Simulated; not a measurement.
**H_i (bond centre, by F) (−1) in a 54-atom cell of NaF (Fm-3m)**

How does the lattice of NaF (Fm-3m) respond to H_i (bond centre, by F) at charge −1, and which states lie at the filling edge? The model is a cell of 54 host atoms with 1 H put in.

Main program and level: unnamed code; plane-wave PAW DFT, PBEsol, HSE06 and PBE0 form with 0.526 exact exchange; relaxation and single points of a defect supercell at fixed charge in a uniform background.

## (1) Set-up

The cell holds 55 atoms: 27 Na, 27 F and 1 H. Cell: a = 9.816 Å, b = 9.816 Å, c = 9.816 Å, α = 60.0°, β = 60.0°, γ = 60.0°. It derives from NaF (space group Fm-3m). Nearest the centre at fractional (0.417, 0.583, 0.583): H55 at 0.00 Å, F28 at 1.16 Å, Na35 at 1.16 Å, F34 at 2.59 Å, F30 at 2.59 Å, F12 at 2.59 Å, F16 at 2.59 Å, Na29 at 2.59 Å. The cell carries charge −1.

Structure file:

```xyz
55
Lattice="0.0000 6.9412 6.9412 6.9412 0.0000 6.9412 6.9412 6.9412 0.0000" Properties=species:S:1:pos:R:3 pbc="T T T"
Na    0.0000    0.0000    0.0000
F     2.3138    2.3138    2.3138
Na    2.3137    2.3137    0.0000
F     4.6275    4.6275    2.3138
Na    4.6275    4.6275    0.0000
F     6.9412    6.9412    2.3138
Na    2.3137    0.0000    2.3137
F     4.6275    2.3138    4.6275
Na    4.6274    2.3137    2.3137
F     6.9412    4.6275    4.6275
Na    6.9412    4.6275    2.3137
F     9.2550    6.9412    4.6275
Na    4.6275    0.0000    4.6275
F     6.9412    2.3138    6.9412
Na    6.9412    2.3137    4.6275
F     9.2550    4.6275    6.9412
Na    9.2550    4.6275    4.6275
F    11.5687    6.9412    6.9412
Na    0.0000    2.3137    2.3137
F     2.3138    4.6275    4.6275
Na    2.3137    4.6274    2.3137
F     4.6275    6.9412    4.6275
Na    4.6275    6.9412    2.3137
F     6.9412    9.2550    4.6275
Na    2.3137    2.3137    4.6274
F     4.6275    4.6275    6.9412
Na    4.6274    4.6274    4.6274
F     6.9412    6.9412    6.9412
Na    6.9412    6.9412    4.6274
F     9.2550    9.2550    6.9412
Na    4.6275    2.3137    6.9412
F     6.9412    4.6275    9.2550
Na    6.9412    4.6274    6.9412
F     9.2550    6.9412    9.2550
Na    9.2550    6.9412    6.9412
F    11.5687    9.2550    9.2550
Na    0.0000    4.6275    4.6275
F     2.3138    6.9412    6.9412
Na    2.3137    6.9412    4.6275
F     4.6275    9.2550    6.9412
Na    4.6275    9.2550    4.6275
F     6.9412   11.5687    6.9412
Na    2.3137    4.6275    6.9412
F     4.6275    6.9412    9.2550
Na    4.6274    6.9412    6.9412
F     6.9412    9.2550    9.2550
Na    6.9412    9.2550    6.9412
F     9.2550   11.5687    9.2550
Na    4.6275    4.6275    9.2550
F     6.9412    6.9412   11.5687
Na    6.9412    6.9412    9.2550
F     9.2550    9.2550   11.5687
Na    9.2550    9.2550    9.2550
F    11.5687   11.5687   11.5687
H     8.0981    6.9412    6.9412
```

Screening for the image-charge correction: ε∞ = 1.90, ε0 = 5.29, computed on the host (DFPT, PBEsol).

The cell's shortest repeat is 9.8 Å.

## (2) Relaxation, PBEsol

Each atom starts 0.05 Å or so off its site in a random direction: a symmetric start keeps its symmetry, and would miss off-centre moves and Jahn–Teller distortions. Forces are taken at one point at (¼, ¼, ¼). The cell holds 1 electron more than the neutral one, with a uniform background that keeps it neutral on the whole.

The input, qm1.relax/input.yaml:

```yaml
crystal:
  lattice:
    - [0.0, 2.31374787, 2.31374787]
    - [2.31374787, 0.0, 2.31374787]
    - [2.31374787, 2.31374787, 0.0]
  atoms:
    - { symbol: Na, position: [0.0, 0.0, 0.0] }
    - { symbol: F, position: [0.5, 0.5, 0.5] }
  supercell: [3, 3, 3]
  defects:
    - { interstitial: { symbol: H, position: [0.416667, 0.583333, 0.583333] } }
total_charge: -1
basis:
  ecutwfc: 420
  xc_grid: 2
hamiltonian:
  xc: pbesol
kpoints:
  mp_grid: { grid: [1, 1, 1], shift: [0.25, 0.25, 0.25] }
scf:
  occupations: { method: fixed }
  max_iter: 100
output:
  forces: true
  charged_corrections:
    epsilon: 1.9
    static_epsilon: 5.29
    defect_position: [0.416667, 0.583333, 0.583333]
relax:
  f_tol: 0.02
  max_steps: 60
  random_displacement: { amplitude: 0.05, seed: 9227 }
checkpoint:
  write: "../qm1.relax.run"
  compress: false
  write_wavefunctions: true
  write_every: 100000
```

Command:

```console
> dft run input.yaml --threads 32 --pin off --max-ram 84787MiB --backend cuda --events-out ev --progress --plain --runs-dir out --max-vram 78GiB
```

Numbers of over 12 decimals in the logs are rounded to 6 here.

The program printed:

```text
[... repeated set-up lines and file paths are left out, and long positions are rounded to six places ...]
Engine: dft, aarch64-unknown-linux-gnu
Pseudopotentials: kind: paw
Pseudopotential: Na, paw, valence charge 9, recommended cutoff 420 eV (normal), Na.paw
Pseudopotential: F, paw, valence charge 7, recommended cutoff 420 eV (normal), F.paw
Pseudopotential: H, paw, valence charge 1, recommended cutoff 420 eV (normal), H.paw
Functional definition: PBEsol
  exchange = pbesol_x
  correlation = pbesol_c
device memory: the entry about to start is reckoned to put 3.2 GiB on a device that reports 167.5 GiB free (of which the cap on the GPU budget leaves the run 78.0 GiB)
GPU FFT provider: cuFFT
GPU libraries: cuBLAS 13.8.1, cuFFT 12.4.0, cuSOLVER 12.3.2
GPU matrix products: emulated (plane waves: as basis.precision tells), large ones in fixed point in workspaces of 1.00 GiB
Crystal: 55 atoms, lattice volume = 668.870 Å³
Basis set: ecut = 420 eV, 13107 PW (Γ), exchange–correlation on 144×144×144 points (8 copies of the dense FFT grid, shifted against one another)
Bands: 272, of which v1, the nominal top of the filled ones, is band 217 counted from 1 (216 counted from 0)
Symmetry: 1 space group operations
k-points: 1
Non-local potential: Na, projectors of the file, l = 0: 3, l = 1: 2, l = 2: 1
Non-local potential: F, projectors of the file, l = 0: 2, l = 1: 2, l = 2: 1
Non-local potential: H, projectors of the file, l = 0: 2, l = 1: 1
PAW form: soft (Blöchl's): semilocal exchange-correlation on the pseudo side does not see the compensation charge
PAW frozen core: Na, regenerated for the run's functional, and the local potential with it (the file was generated under x = pbe(κ = 0.804, μ = 0.219515), c = pbe(β = 0.066725))
PAW frozen core: F, regenerated for the run's functional, and the local potential with it (the file was generated under x = pbe(κ = 0.804, μ = 0.219515), c = pbe(β = 0.066725))
PAW one-centre angular grid: Na, 110 points (default); XC on 64 Gauss nodes
PAW one-centre angular grid: F, 110 points (default); XC on 64 Gauss nodes
PAW one-centre angular grid: H, 110 points (default); XC on 64 Gauss nodes
Initial density: superposition of atomic densities (neutral atoms scaled as one to the charged cell's electrons: chi_scale 0, normalization atom), corrected by the library's trained network
Initial wavefunctions: pseudopotential atomic-orbital guess
GPU buffer pool allocated for 373248 grid points (all kernels)
GPU transforms: local potential and band sums: pruned to the plane-wave sphere, on 72×72×72
Functional: x = pbesol(κ = 0.804, μ = 0.123457), c = pbesol(β = 0.046)
SCF iter   1: F=—  HF=-61533.053791 eV  |Δ(HF+E_count)|=         —  Δρ=2.25e-2  dr2=3.13e0  Hψ=709
preconditioner: auto → Resta (q_TF=auto, 2.539 Å⁻¹)  ε∞=2.5  [insulator: Δε(μ)=1.322 eV  Ē_g=23.079 eV  n_scr=168 (ndim 8)  ℏωp=28.0 eV  f_vac=0.110  ε∞_Penn≈2.5]
SCF iter   2: F=—  HF=-61532.286379 eV  |Δ(HF+E_count)|=   7.67e-1  Δρ=8.40e-3  dr2=3.44e-1  Hψ=374
SCF iter   3: F=—  HF=-61532.252303 eV  |Δ(HF+E_count)|=   3.41e-2  Δρ=3.73e-3  dr2=1.51e-1  Hψ=509
SCF iter   4: F=—  HF=-61532.245705 eV  |Δ(HF+E_count)|=   6.60e-3  Δρ=2.33e-3  dr2=3.55e-2  Hψ=415
SCF iter   5: F=—  HF=-61532.245625 eV  |Δ(HF+E_count)|=   8.07e-5  Δρ=8.77e-4  dr2=5.37e-3  Hψ=413
SCF iter   6: F=—  HF=-61532.245016 eV  |Δ(HF+E_count)|=   6.09e-4  Δρ=2.02e-4  dr2=3.29e-4  Hψ=464
SCF iter   7: F=—  HF=-61532.245194 eV  |Δ(HF+E_count)|=   1.78e-4  Δρ=7.38e-5  dr2=2.83e-5  Hψ=438
SCF iter   8: F=-61532.245217 eV  HF=-61532.245216 eV  |Δ(HF+E_count)|=   2.22e-5  Δρ=1.27e-5  dr2=8.80e-7  Hψ=792
SCF 1 converged in 8 iterations: F = -61532.245217 eV  dr2 = 8.80e-7
  greatest PAW one-centre occupation: 1.014 electrons in one spin orbital (limit 2), on the Na atom at site 34 (counted from 0), in its partial waves of l = 1
relax step   1: F+E_penalty+E_count = -61532.24521689 eV  Δ(F+E_penalty+E_count) = +0.000e0 eV  max|allowed force component| = 1.231e1 eV/Å  Δτ_max = 0.0000 Å  (8 SCF iters, dr2 threshold 1.00e-5 eV, accepted)
[... the SCF cycles and remarks between the steps are left out from here to the last step ...]
relax step   2: F+E_penalty+E_count = -61533.86105691 eV  Δ(F+E_penalty+E_count) = -1.616e0 eV  max|allowed force component| = 8.443e0 eV/Å  Δτ_max = 0.0919 Å  (6 SCF iters, dr2 threshold 1.00e-4 eV, accepted)
relax step   3: F+E_penalty+E_count = -61535.84505726 eV  Δ(F+E_penalty+E_count) = -1.984e0 eV  max|allowed force component| = 2.892e0 eV/Å  Δτ_max = 0.1933 Å  (7 SCF iters, dr2 threshold 1.00e-4 eV, accepted)
relax step   4: F+E_penalty+E_count = -61536.71189748 eV  Δ(F+E_penalty+E_count) = -8.668e-1 eV  max|allowed force component| = 2.233e0 eV/Å  Δτ_max = 0.2000 Å  (7 SCF iters, dr2 threshold 1.00e-4 eV, accepted)
relax step   5: F+E_penalty+E_count = -61537.21676303 eV  Δ(F+E_penalty+E_count) = -5.049e-1 eV  max|allowed force component| = 6.182e-1 eV/Å  Δτ_max = 0.1948 Å  (6 SCF iters, dr2 threshold 1.00e-4 eV, accepted)
relax step   6: F+E_penalty+E_count = -61537.47767138 eV  Δ(F+E_penalty+E_count) = -2.609e-1 eV  max|allowed force component| = 4.578e-1 eV/Å  Δτ_max = 0.2000 Å  (6 SCF iters, dr2 threshold 2.93e-5 eV, accepted)
relax step   7: F+E_penalty+E_count = -61537.57697285 eV  Δ(F+E_penalty+E_count) = -9.930e-2 eV  max|allowed force component| = 2.955e-1 eV/Å  Δτ_max = 0.2000 Å  (6 SCF iters, dr2 threshold 1.61e-5 eV, accepted)
relax step   8: F+E_penalty+E_count = -61537.68546324 eV  Δ(F+E_penalty+E_count) = -1.085e-1 eV  max|allowed force component| = 1.758e-1 eV/Å  Δτ_max = 0.1951 Å  (5 SCF iters, dr2 threshold 3.64e-5 eV, accepted)
relax step   9: F+E_penalty+E_count = -61537.80192209 eV  Δ(F+E_penalty+E_count) = -1.165e-1 eV  max|allowed force component| = 2.118e-1 eV/Å  Δτ_max = 0.1979 Å  (6 SCF iters, dr2 threshold 1.09e-5 eV, accepted)
relax step  10: F+E_penalty+E_count = -61537.93275239 eV  Δ(F+E_penalty+E_count) = -1.308e-1 eV  max|allowed force component| = 2.034e-1 eV/Å  Δτ_max = 0.2000 Å  (6 SCF iters, dr2 threshold 1.59e-5 eV, accepted)
relax step  11: F+E_penalty+E_count = -61538.05064267 eV  Δ(F+E_penalty+E_count) = -1.179e-1 eV  max|allowed force component| = 1.332e-1 eV/Å  Δτ_max = 0.2000 Å  (5 SCF iters, dr2 threshold 3.82e-5 eV, accepted)
relax step  12: F+E_penalty+E_count = -61538.12305639 eV  Δ(F+E_penalty+E_count) = -7.241e-2 eV  max|allowed force component| = 4.800e-2 eV/Å  Δτ_max = 0.2000 Å  (7 SCF iters, dr2 threshold 7.60e-6 eV, accepted)
SCF iter   1: F=—  HF=-61538.196798 eV  |Δ(HF+E_count)|=         —  Δρ=6.35e-3  dr2=1.54e-1  Hψ=452
SCF iter   2: F=—  HF=-61538.147798 eV  |Δ(HF+E_count)|=   4.90e-2  Δρ=3.20e-3  dr2=4.04e-2  Hψ=305
SCF iter   3: F=—  HF=-61538.134675 eV  |Δ(HF+E_count)|=   1.31e-2  Δρ=9.44e-4  dr2=3.49e-3  Hψ=416
SCF iter   4: F=—  HF=-61538.135576 eV  |Δ(HF+E_count)|=   9.01e-4  Δρ=1.94e-4  dr2=1.78e-4  Hψ=390
SCF iter   5: F=—  HF=-61538.131522 eV  |Δ(HF+E_count)|=   4.05e-3  Δρ=3.60e-5  dr2=1.05e-5  Hψ=387
SCF iter   6: F=—  HF=-61538.134541 eV  |Δ(HF+E_count)|=   3.02e-3  Δρ=1.97e-5  dr2=1.59e-6  Hψ=439
SCF iter   7: F=—  HF=-61538.134541 eV  |Δ(HF+E_count)|=   6.27e-8  Δρ=7.16e-6  dr2=2.07e-7  Hψ=417
SCF iter   8: F=-61538.134541 eV  HF=-61538.134541 eV  |Δ(HF+E_count)|=   2.81e-8  Δρ=1.50e-6  dr2=1.15e-8  Hψ=710
SCF 13 converged in 8 iterations: F = -61538.134541 eV  dr2 = 1.15e-8
relax step  13: F+E_penalty+E_count = -61538.13454092 eV  Δ(F+E_penalty+E_count) = -1.148e-2 eV  max|allowed force component| = 6.947e-3 eV/Å  Δτ_max = 0.0874 Å  (8 SCF iters, accepted)
NSCF: frozen V_eff on 1 k-points
the band table was solved once a step of the walk had ended and its energy, with any forces and stress, was formed, with the checks that follow a solve (1223 applications of the Hamiltonian). They found nothing against the state; [...]
SCF converged after 8 iterations
Free energy (F): -61538.134541 eV
Harris-Foulkes:  -61538.134541 eV  (|F-HF|=1.07e-8)
Internal energy: -61538.134541 eV  (E = F + TS)
E sigma→0 (E₀):  -61538.134541 eV
Fermi energy:    5.254882 eV
--- Per-component energies (eV) ---
  E_band       = -6265.357285
  E_kinetic    = 8898.028712
  E_local      = -45691.032514  (includes V_loc(G=0)·N_el)
  E_nonlocal   = 5130.924565
  E_hartree    = 16180.510432
  E_xc         = -3206.600214
  E_vxc        = -4140.126808  (∫ρ·V_xc dr)
  E_paw        = -12071.181151  (= ΣΔE_a)
  E_vpaw       = -2824.228215  (= ΣTr[D̂ρ^β])
  E_aug_tail   = 0.052027  (compensation charges beyond the density's cutoff)
  E_ewald      = -30781.459081
  E_core_change = 2.622683  (= ΣΔE_core)
  E_smearing   = -0.000000  (= −TS)
  E_closure    = -0.000000  (closes the sum)
  E_deformation_potential = -13.034206  (in the stress; not in F)
  Σ components = -61538.134541   (vs F -61538.134541, Δ=0.00e0)
--- Forces (eV/Å), atoms counted from 1 ---
  atom   1  Na    -0.00079219     0.00007820     0.00012939
  atom   2  F      0.00038604     0.00063673     0.00052518
  [... 4 atoms left out ...]
  [... 49 more lines of this table ...]
  max |Σ_I F_I| component: 1.23e-4 eV/Å
--- Charged-cell corrections in eV (Makov–Payne, q = -1.000 e, ε = 5.290) ---
  F (periodic)     = -61538.134541  (uncorrected; the corrections below are reported, never added to it)
  E_corr1          = +0.449495  (monopole, q²α_M/2εL)
  F Makov-Payne    = -61537.685046  (F + E_corr1; no measured alignment; for a localised charge, not one spread in a band: unchecked)
  no potential alignment in this run, which stands beside a crystal: run the host's input off dft write-host-input, and read the two finished runs by dft place-levels (neither reads a slab, a wire or a sheet, whose cell leaves a vacuum)
--- Band table (eV) ---
  k-point 0: bands = ["-45.9874", "-45.9832", "-45.9828", "-45.9822", "-45.9392", "-45.9359", "-45.9345", "-45.9326", "-45.9302", [... rest cut ...]
--- Relaxed structure (13 steps of the walk, 13 accepted, 0 SCFs on fresh bases) ---
  F+E_penalty+E_count = -61538.13454092 eV   max|allowed force component| = 6.947e-3 eV/Å
  atoms:
    - { symbol: Na, position: [0.004775, 0.000435, -0.001983] }
    - { symbol: F, position: [0.171712, 0.166138, 0.163726] }
    [... 4 atoms left out ...]
  [... 49 more lines of this table ...]
```

Run time: 6.1 s. Hardware: 1 × NVIDIA GB200 with 32 threads of Arm Neoverse V2, shared host; peak memory 1.4 GiB; 28 s of CPU time.

Step by step:

```tsv
step	energy less that of the first step (eV)	largest force component (eV/Å)
1	0.0000	12.3101
2	-1.6158	8.4428
3	-3.5998	2.8916
4	-4.4667	2.2330
5	-4.9715	0.6182
6	-5.2325	0.4578
7	-5.3318	0.2955
8	-5.4402	0.1758
9	-5.5567	0.2118
10	-5.6875	0.2034
11	-5.8054	0.1332
12	-5.8778	0.0480
13	-5.8893	0.0069
```

The atoms that moved most (Å, from the sites as typed, ahead of the random displacement, the mean shift of all atoms taken out):

```tsv
atom	dx	dy	dz	length
H55	0.004	-1.123	-1.123	1.588
F28	-0.230	0.235	0.235	0.404
F12	0.219	0.232	-0.195	0.374
F16	0.219	-0.195	0.231	0.374
F10	-0.211	-0.188	-0.188	0.340
Na17	-0.015	0.043	0.042	0.062
Na45	-0.039	0.029	0.029	0.056
F34	0.009	0.029	0.047	0.055
```

The largest force component ends at 0.0069 eV/Å, within the tolerance of 0.02 eV/Å. The energy fell by 5.89 eV, counted from the randomly displaced start.

Neighbours of H55 at the end:

```tsv
atom	distance (Å)
Na35	1.974
Na33	1.980
Na29	1.980
Na17	1.983
F28	2.371
F16	2.374
F12	2.375
F10	2.384
```

(Continued in part 2 of 2.)

[Logs are printed without paths, hosts, clocks, repeated set-up lines and the standing remarks that a program may print on its own settings, such as how far it seeks lower states.]

[Hosts, paths, dates, database ids (printed as entryN), source tags and the programs' standing remarks are cut or masked in the printed files.]

[A defect's name tells the site on which it was built; relaxed atoms can leave that site.]

[For some hosts the program warned that the k-mesh of the response run may be too coarse for force constants and the static dielectric constant; such warnings are not shown here.]
